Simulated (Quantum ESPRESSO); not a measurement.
# TiSe2: which magnetic order is lowest

Aim: find out which collinear order of TiSe2 costs least.

Calculated with Quantum ESPRESSO 7.5; PBEsol; plane waves with GBRV 1.5 PBEsol potentials, no spin-orbit coupling.

## Step 1: Set-up

It takes space group P-3m1 (No. 164, trigonal). Conventional cell: a = 3.536 Å, b = 3.536 Å, c = 6.004 Å, α = 90.00°, β = 90.00°, γ = 120.00°. Nearest to Ti lie 6 Se at 2.55 Å. Nearest to Se lie 3 Ti at 2.55 Å. Farther neighbours and most contacts between anions are not listed.

The cell comes from the Crystallography Open Database.

## Step 2: Run 1 (ferro +)

The signs are those of the starting moments on the seeded atoms, the atoms that are given a moment.

pw.in

```
&CONTROL
  calculation = 'scf'
  prefix = 'pwscf'
  outdir = './tmp'
  pseudo_dir = './pseudo'
  disk_io = 'nowf'
/
&SYSTEM
  ibrav = 0
  nat = 3
  ntyp = 2
  ecutwfc = 40
  ecutrho = 280
  nbnd = 20
  occupations = 'smearing'
  smearing = 'fd'
  degauss = 0.00367493
  nspin = 2
  starting_magnetization(1) = 0.0833
  starting_magnetization(2) = 0
/
&ELECTRONS
  conv_thr = 6d-09
  electron_maxstep = 150
  mixing_beta = 0.3
/
ATOMIC_SPECIES
Ti     47.8670 ti_pbesol_v1.4.uspp.F.UPF
Se     78.9710 se_pbesol_v1.uspp.F.UPF
CELL_PARAMETERS angstrom
   3.5360000000    0.0000000000    0.0000000000
  -1.7680000000    3.0622658278    0.0000000000
   0.0000000000    0.0000000000    6.0040000000
ATOMIC_POSITIONS crystal
Ti      0.0000000000    0.0000000000    0.0000000000
Se      0.3333333333    0.6666666667    0.2552000000
Se      0.6666666667    0.3333333333    0.7448000000
K_POINTS automatic
6 6 6 0 0 0
```

The run is started by

```
$ OMP_NUM_THREADS=1 mpirun -n 4 pw.x -nk 4 -in pw.in > pw.out
```

Output:

```text
Program PWSCF v.7.5 starts

     Message from routine setup:
     using ibrav=0 with symmetry is DISCOURAGED, use correct ibrav instead

     K-points division:     npool     =       4
     Subspace diagonalization in iterative solution of the eigenvalue problem:

     G-vector sticks info
     --------------------
     sticks:   dense  smooth     PW     G-vecs:    dense   smooth      PW
     Sum         859     499    151                34615    15087    2587

     Using Slab Decomposition

     bravais-lattice index     =            0
     lattice parameter (alat)  =       6.6821  a.u.
     unit-cell volume          =     438.7250 (a.u.)^3
     number of atoms/cell      =            3
     number of atomic types    =            2
     number of electrons       =        24.00
     number of Kohn-Sham states=           20
     kinetic-energy cutoff     =      40.0000  Ry
     charge density cutoff     =     280.0000  Ry
     scf convergence threshold =      6.0E-09
     mixing beta               =       0.3000
     number of iterations used =            8  plain     mixing
     Exchange-correlation= SLA  PW   PSX  PSC
                           (   1   4  10   8   0   0   0)

     celldm(1)=   6.682072  celldm(2)=   0.000000  celldm(3)=   0.000000
     celldm(4)=   0.000000  celldm(5)=   0.000000  celldm(6)=   0.000000

     crystal axes: (cart. coord. in units of alat)
               a(1) = (   1.000000   0.000000   0.000000 )
               a(2) = (  -0.500000   0.866025   0.000000 )
               a(3) = (   0.000000   0.000000   1.697964 )

     reciprocal axes: (cart. coord. in units 2 pi/alat)
               b(1) = (  1.000000  0.577350 -0.000000 )
               b(2) = (  0.000000  1.154701  0.000000 )
               b(3) = (  0.000000 -0.000000  0.588941 )

     PseudoPot. # 1 for Ti read from file:
     ti_pbesol_v1.4.uspp.F.UPF
     Pseudo is Ultrasoft + core correction, Zval = 12.0
     Generated by new atomic code, or converted to UPF format
     Using radial grid of  851 points,  6 beta functions with:
                l(1) =   0
                l(2) =   0
                l(3) =   1
                l(4) =   1
                l(5) =   2
                l(6) =   2
     Q(r) pseudized with  6 coefficients,  rinner =    1.000   1.000   1.000
                                                       1.000   1.000

     PseudoPot. # 2 for Se read from file:
     se_pbesol_v1.uspp.F.UPF
     Pseudo is Ultrasoft + core correction, Zval =  6.0
     Generated by new atomic code, or converted to UPF format
     Using radial grid of  877 points,  6 beta functions with:
                l(1) =   0
                l(2) =   0
                l(3) =   1
                l(4) =   1
                l(5) =   2
                l(6) =   2
     Q(r) pseudized with  8 coefficients,  rinner =    1.300   1.300   1.300
                                                       1.300   1.300

     atomic species   valence    mass     pseudopotential
     Ti               12.00    47.86700     Ti( 1.00)
     Se                6.00    78.97100     Se( 1.00)

     Starting magnetic structure
     atomic species   magnetization
     Ti              0.083
     Se              0.000

     12 Sym. Ops., with inversion, found

   Cartesian axes

     site n.     atom                  positions (alat units)
         1        Ti     tau(   1) = (   0.0000000   0.0000000   0.0000000  )
         2        Se     tau(   2) = (  -0.0000000   0.5773503   0.4333204  )
         3        Se     tau(   3) = (   0.5000000   0.2886751   1.2646434  )

     number of k points=    34  Fermi-Dirac smearing, width (Ry)=  0.0037
                       cart. coord. in units 2pi/alat
        k(    1) = (   0.0000000   0.0000000   0.0000000), wk =   0.0046296
        k(    2) = (   0.0000000   0.0000000   0.0981568), wk =   0.0092593
        k(    3) = (   0.0000000   0.0000000   0.1963136), wk =   0.0092593
        k(    4) = (   0.0000000   0.0000000  -0.2944704), wk =   0.0046296
        k(    5) = (   0.0000000   0.1924501   0.0000000), wk =   0.0277778
        [... 29 further k-points ...]

     Dense  grid:    34615 G-vectors     FFT dimensions: (  36,  36,  64)

     Smooth grid:    15087 G-vectors     FFT dimensions: (  27,  27,  45)

     Check: negative core charge=   -0.000002
     Generating pointlists ...
     new r_m :   0.2978 (alat units)  1.9897 (a.u.) for type    1
     new r_m :   0.2978 (alat units)  1.9897 (a.u.) for type    2

     Initial potential from superposition of free atoms

     starting charge      22.9998, renormalised to      24.0000

     negative rho (up, down):  6.259E-04 5.287E-04
     Starting wfcs are   18 randomized atomic wfcs +    2 random wfcs

     Self-consistent Calculation

     iteration #  1     ecut=    40.00 Ry     beta= 0.30
     Davidson diagonalization with overlap
     ethr =  1.00E-02,  avg # of iterations =  4.7

     negative rho (up, down):  5.379E-04 5.180E-04

     total energy              =    -205.93858427 Ry
     estimated scf accuracy    <       0.32132743 Ry

     total magnetization       =     0.22 Bohr mag/cell
     absolute magnetization    =     0.51 Bohr mag/cell

     iteration #  2     ecut=    40.00 Ry     beta= 0.30
     Davidson diagonalization with overlap
     ethr =  1.34E-03,  avg # of iterations =  2.1

     negative rho (up, down):  5.438E-04 5.353E-04

     total energy              =    -205.96644134 Ry
     estimated scf accuracy    <       0.29070726 Ry

     total magnetization       =     0.03 Bohr mag/cell
     absolute magnetization    =     0.25 Bohr mag/cell

     iteration #  3     ecut=    40.00 Ry     beta= 0.30
     Davidson diagonalization with overlap
     ethr =  1.21E-03,  avg # of iterations =  1.2

     negative rho (up, down):  4.826E-04 5.289E-04

     total energy              =    -205.99789897 Ry
     estimated scf accuracy    <       0.02691963 Ry

     total magnetization       =     0.16 Bohr mag/cell
     absolute magnetization    =     0.40 Bohr mag/cell

     [... further iterations left out ...]

     iteration # 10     ecut=    40.00 Ry     beta= 0.30
     Davidson diagonalization with overlap
     ethr =  5.83E-09,  avg # of iterations =  5.6

     negative rho (up, down):  4.555E-04 4.559E-04

     total energy              =    -206.00320491 Ry
     estimated scf accuracy    <       0.00000375 Ry

     total magnetization       =     0.01 Bohr mag/cell
     absolute magnetization    =     0.01 Bohr mag/cell

     iteration # 11     ecut=    40.00 Ry     beta= 0.30
     Davidson diagonalization with overlap
     ethr =  5.83E-09,  avg # of iterations =  2.1

     negative rho (up, down):  4.558E-04 4.554E-04

     total energy              =    -206.00320713 Ry
     estimated scf accuracy    <       0.00000005 Ry

     total magnetization       =     0.00 Bohr mag/cell
     absolute magnetization    =     0.00 Bohr mag/cell

     iteration # 12     ecut=    40.00 Ry     beta= 0.30
     Davidson diagonalization with overlap
     ethr =  2.11E-10,  avg # of iterations =  4.6

     negative rho (up, down):  4.557E-04 4.555E-04

     total energy              =    -206.00320732 Ry
     estimated scf accuracy    <       0.00000004 Ry

     total magnetization       =     0.00 Bohr mag/cell
     absolute magnetization    =     0.00 Bohr mag/cell

     iteration # 13     ecut=    40.00 Ry     beta= 0.30
     Davidson diagonalization with overlap
     ethr =  1.66E-10,  avg # of iterations =  2.0

     negative rho (up, down):  4.555E-04 4.555E-04

     Magnetic moment per site  (integrated on atomic sphere of radius R)
     atom   1 (R=0.298)  charge=  9.8616  magn=  0.0000
     atom   2 (R=0.298)  charge=  3.8792  magn=  0.0000
     atom   3 (R=0.298)  charge=  3.8792  magn=  0.0000

     End of self-consistent calculation

     [... lines left out ...]
     the Fermi energy is     7.7636 ev

!    total energy              =    -206.00320733 Ry
     estimated scf accuracy    <          1.7E-09 Ry
     smearing contrib. (-TS)   =      -0.00072040 Ry
     internal energy E=F+TS    =    -206.00248693 Ry

     The total energy is F=E-TS. E is the sum of the following terms:
     one-electron contribution =     -77.96585425 Ry
     hartree contribution      =      47.17706312 Ry
     xc contribution           =     -76.69296619 Ry
     ewald contribution        =     -98.52072960 Ry

     total magnetization       =     0.00 Bohr mag/cell
     absolute magnetization    =     0.00 Bohr mag/cell

     convergence has been achieved in  13 iterations

=------------------------------------------------------------------------------=
   JOB DONE.
=------------------------------------------------------------------------------=
```

The job ended after 11 s (4 MPI ranks of AMD EPYC 9R14 (Zen 4), shared host; peak memory 0.44 GiB).

The spin moment in the atom's sphere vanishes on all atoms.

This step gave:

```yaml
smearing_term_ts: 0.009802 eV
magnetization: 0 μB
absolute_magnetization: 0 μB
final_state: non-magnetic
```

Valence density in the ac plane at fractional y = 0.000, with atoms of Ti within 0.2 Å of it. It is the smooth field of the valence electrons, not physical close to the nuclei.

Ten steps, logarithmic in the rise over the least value, from '_' (0.0 e/Å³) to '@' (8.0 e/Å³), each cell a mean:
```
@@@@%%++--::::::::::--**@@@@
@@%%##==--::::::::::--++##%%
**++==------------------==**
----::::--------------::::--
::::::::--------------::::::
......::------==----::::....
......::::----------::::....
____....::::------::::....__
______....::::::::::....____
________..............______
____________......__________
____________......__________
__________..........________
______......::::::....______
____....::::::--::::......__
......::::----------::......
......::------==----::::....
....::::------==------::::..
::::::::--------------::::::
++====------------------==++
%%%%**==--::::::::::--==**%%
@@@@%%++--::::::::::--**%%@@
**@@@@++--::::::::::--**@@@@
```
Columns run along a (3.5 Å), rows up along c (6.0 Å). Atoms in or near the plane, at fractional coordinates: Ti at (0.00, 0.00).

## Step 3: Run 2, typed as antiferro q=(0,1/2,1/2) +−

The cell is doubled to 6 atoms to hold this order. The wavevector q is in fractions of the reciprocal vectors of the crystal's primitive cell, as the cells of these inputs are built from it; moments change sign between cells as cos(2π q·R).

pw.in

```
&CONTROL
  calculation = 'scf'
  prefix = 'pwscf'
  outdir = './tmp'
  pseudo_dir = './pseudo'
  disk_io = 'nowf'
/
&SYSTEM
  ibrav = 0
  nat = 6
  ntyp = 3
  ecutwfc = 40
  ecutrho = 280
  nbnd = 34
  occupations = 'smearing'
  smearing = 'fd'
  degauss = 0.00367493
  nspin = 2
  starting_magnetization(1) = 0.0833
  starting_magnetization(2) = -0.0833
  starting_magnetization(3) = 0
/
&ELECTRONS
  conv_thr = 1.2d-08
  electron_maxstep = 150
  mixing_beta = 0.3
/
ATOMIC_SPECIES
Ti1    47.8670 ti_pbesol_v1.4.uspp.F.UPF
Ti2    47.8670 ti_pbesol_v1.4.uspp.F.UPF
Se     78.9710 se_pbesol_v1.uspp.F.UPF
CELL_PARAMETERS angstrom
   3.5360000000    0.0000000000    0.0000000000
  -3.5360000000    6.1245316556    0.0000000000
  -1.7680000000    3.0622658278    6.0040000000
ATOMIC_POSITIONS crystal
Ti1     0.0000000000    0.0000000000    0.0000000000
Ti2     0.0000000000    0.5000000000    0.0000000000
Se      0.3333333333    0.2057333334    0.2552000000
Se      0.3333333333    0.7057333334    0.2552000000
Se      0.6666666667    0.7942666666    0.7448000000
Se      0.6666666667    0.2942666666    0.7448000000
K_POINTS automatic
6 3 6 0 0 0
```

Output:

```text
[banner, memory and clock lines left out]
Program PWSCF v.7.5 starts

     Message from routine setup:
     using ibrav=0 with symmetry is DISCOURAGED, use correct ibrav instead

     bravais-lattice index     =            0
     lattice parameter (alat)  =       6.6821  a.u.
     unit-cell volume          =     877.4501 (a.u.)^3
     number of atoms/cell      =            6
     number of atomic types    =            3
     number of electrons       =        48.00
     number of Kohn-Sham states=           34
     kinetic-energy cutoff     =      40.0000  Ry
     charge density cutoff     =     280.0000  Ry
     scf convergence threshold =      1.2E-08
     mixing beta               =       0.3000
     number of iterations used =            8  plain     mixing
     Exchange-correlation= SLA  PW   PSX  PSC
                           (   1   4  10   8   0   0   0)

     celldm(1)=   6.682072  celldm(2)=   0.000000  celldm(3)=   0.000000
     celldm(4)=   0.000000  celldm(5)=   0.000000  celldm(6)=   0.000000

     crystal axes: (cart. coord. in units of alat)
               a(1) = (   1.000000   0.000000   0.000000 )
               a(2) = (  -1.000000   1.732051   0.000000 )
               a(3) = (  -0.500000   0.866025   1.697964 )

     reciprocal axes: (cart. coord. in units 2 pi/alat)
               b(1) = (  1.000000  0.577350  0.000000 )
               b(2) = (  0.000000  0.577350 -0.294470 )
               b(3) = (  0.000000 -0.000000  0.588941 )

     PseudoPot. # 1 for Ti read from file:
     ti_pbesol_v1.4.uspp.F.UPF
     Pseudo is Ultrasoft + core correction, Zval = 12.0

     PseudoPot. # 2 for Ti read from file:
     ti_pbesol_v1.4.uspp.F.UPF
     Pseudo is Ultrasoft + core correction, Zval = 12.0

     PseudoPot. # 3 for Se read from file:
     se_pbesol_v1.uspp.F.UPF
     Pseudo is Ultrasoft + core correction, Zval =  6.0

     atomic species   valence    mass     pseudopotential
     Ti1              12.00    47.86700     Ti( 1.00)
     Ti2              12.00    47.86700     Ti( 1.00)
     Se                6.00    78.97100     Se( 1.00)

     Starting magnetic structure
     atomic species   magnetization
     Ti1             0.083
     Ti2            -0.083
     Se              0.000

      4 Sym. Ops., with inversion, found

   Cartesian axes

     site n.     atom                  positions (alat units)
         1        Ti1    tau(   1) = (   0.0000000   0.0000000   0.0000000  )
         2        Ti2    tau(   2) = (  -0.5000000   0.8660254   0.0000000  )
         3        Se     tau(   3) = (  -0.0000000   0.5773503   0.4333204  )
         4        Se     tau(   4) = (  -0.5000000   1.4433757   0.4333204  )
         5        Se     tau(   5) = (  -0.5000000   2.0207259   1.2646434  )
         6        Se     tau(   6) = (   0.0000000   1.1547005   1.2646434  )

     number of k points=    34  Fermi-Dirac smearing, width (Ry)=  0.0037
                       cart. coord. in units 2pi/alat
        k(    1) = (   0.0000000   0.0000000   0.0000000), wk =   0.0092593
        k(    2) = (   0.0000000   0.0000000   0.0981568), wk =   0.0185185
        k(    3) = (   0.0000000   0.0000000   0.1963136), wk =   0.0185185
        k(    4) = (   0.0000000   0.0000000  -0.2944704), wk =   0.0092593
        k(    5) = (   0.0000000   0.1924501  -0.0981568), wk =   0.0185185
        [... 29 further k-points ...]

     Dense  grid:    69343 G-vectors     FFT dimensions: (  36,  72,  72)

     Smooth grid:    30071 G-vectors     FFT dimensions: (  27,  54,  54)

     Check: negative core charge=   -0.000002
     Generating pointlists ...
     new r_m :   0.2978 (alat units)  1.9897 (a.u.) for type    1
     new r_m :   0.2978 (alat units)  1.9897 (a.u.) for type    2
     new r_m :   0.2978 (alat units)  1.9897 (a.u.) for type    3

     Initial potential from superposition of free atoms

     starting charge      45.9997, renormalised to      48.0000

     negative rho (up, down):  1.026E-03 1.026E-03
     Starting wfcs are   36 randomized atomic wfcs

     Self-consistent Calculation

     iteration #  1     ecut=    40.00 Ry     beta= 0.30
     Davidson diagonalization with overlap
     ethr =  1.00E-02,  avg # of iterations =  2.0

     negative rho (up, down):  9.328E-04 9.328E-04

     total energy              =    -411.88834260 Ry
     estimated scf accuracy    <       0.60235486 Ry

     total magnetization       =     0.00 Bohr mag/cell
     absolute magnetization    =     0.86 Bohr mag/cell

     iteration #  2     ecut=    40.00 Ry     beta= 0.30
     Davidson diagonalization with overlap
     ethr =  1.25E-03,  avg # of iterations =  2.3

     negative rho (up, down):  9.539E-04 9.539E-04

     total energy              =    -411.93816083 Ry
     estimated scf accuracy    <       0.56438701 Ry

     total magnetization       =    -0.00 Bohr mag/cell
     absolute magnetization    =     0.38 Bohr mag/cell

     [... further iterations left out ...]

     iteration # 12     ecut=    40.00 Ry     beta= 0.30
     Davidson diagonalization with overlap
     ethr =  1.94E-09,  avg # of iterations =  2.4

     negative rho (up, down):  8.099E-04 8.099E-04

     total energy              =    -412.00641470 Ry
     estimated scf accuracy    <       0.00000004 Ry

     total magnetization       =    -0.00 Bohr mag/cell
     absolute magnetization    =     0.00 Bohr mag/cell

     iteration # 13     ecut=    40.00 Ry     beta= 0.30
     Davidson diagonalization with overlap
     ethr =  9.36E-11,  avg # of iterations =  5.2

     negative rho (up, down):  8.099E-04 8.099E-04

     Magnetic moment per site  (integrated on atomic sphere of radius R)
     atom   1 (R=0.298)  charge=  9.8614  magn=  0.0002
     atom   2 (R=0.298)  charge=  9.8614  magn= -0.0002
     atom   3 (R=0.298)  charge=  3.8796  magn=  0.0001
     atom   4 (R=0.298)  charge=  3.8796  magn= -0.0001
     atom   5 (R=0.298)  charge=  3.8796  magn=  0.0001
     atom   6 (R=0.298)  charge=  3.8796  magn= -0.0001

     End of self-consistent calculation

     [... lines left out ...]
     the Fermi energy is     7.7637 ev

!    total energy              =    -412.00641476 Ry
     estimated scf accuracy    <          1.0E-08 Ry
     smearing contrib. (-TS)   =      -0.00144061 Ry
     internal energy E=F+TS    =    -412.00497416 Ry

     The total energy is F=E-TS. E is the sum of the following terms:
     one-electron contribution =    -155.93029445 Ry
     hartree contribution      =      94.35263856 Ry
     xc contribution           =    -153.38585906 Ry
     ewald contribution        =    -197.04145920 Ry

     total magnetization       =    -0.00 Bohr mag/cell
     absolute magnetization    =     0.00 Bohr mag/cell

     convergence has been achieved in  13 iterations
```

Wall time 40 s (4 MPI ranks); peak memory 0.76 GiB; 2.7 min of CPU time.

Spin moment in the atom's sphere by atom:

| atom | spin moment in the atom's sphere (μB) |
| --- | --- |
| Ti1 | 0.0002 |
| Ti2 | -0.0002 |
| Se3 | 0.0001 |
| Se4 | -0.0001 |
| Se5 | 0.0001 |
| Se6 | -0.0001 |

Numbers from this step:

* smearing term TS: 0.01960 eV
* magnetization: 0 μB
* absolute magnetization: 0 μB
* final state: non-magnetic

[end of part 1 of 2]

[Logs and program files are shortened in this print: banners, set-up blocks, solver, clock and traceback lines can be left out without a mark of their own.]

[Logs are printed without paths, hosts, clocks, repeated set-up lines and the standing remarks that a program may print on its own settings, such as how far it seeks lower states.]

[Hosts, paths, dates, database ids (printed as entryN), source tags and the programs' standing remarks are cut or masked in the printed files.]

[Where a cell is said to come from a database of computed structures, the database is the Materials Project.]
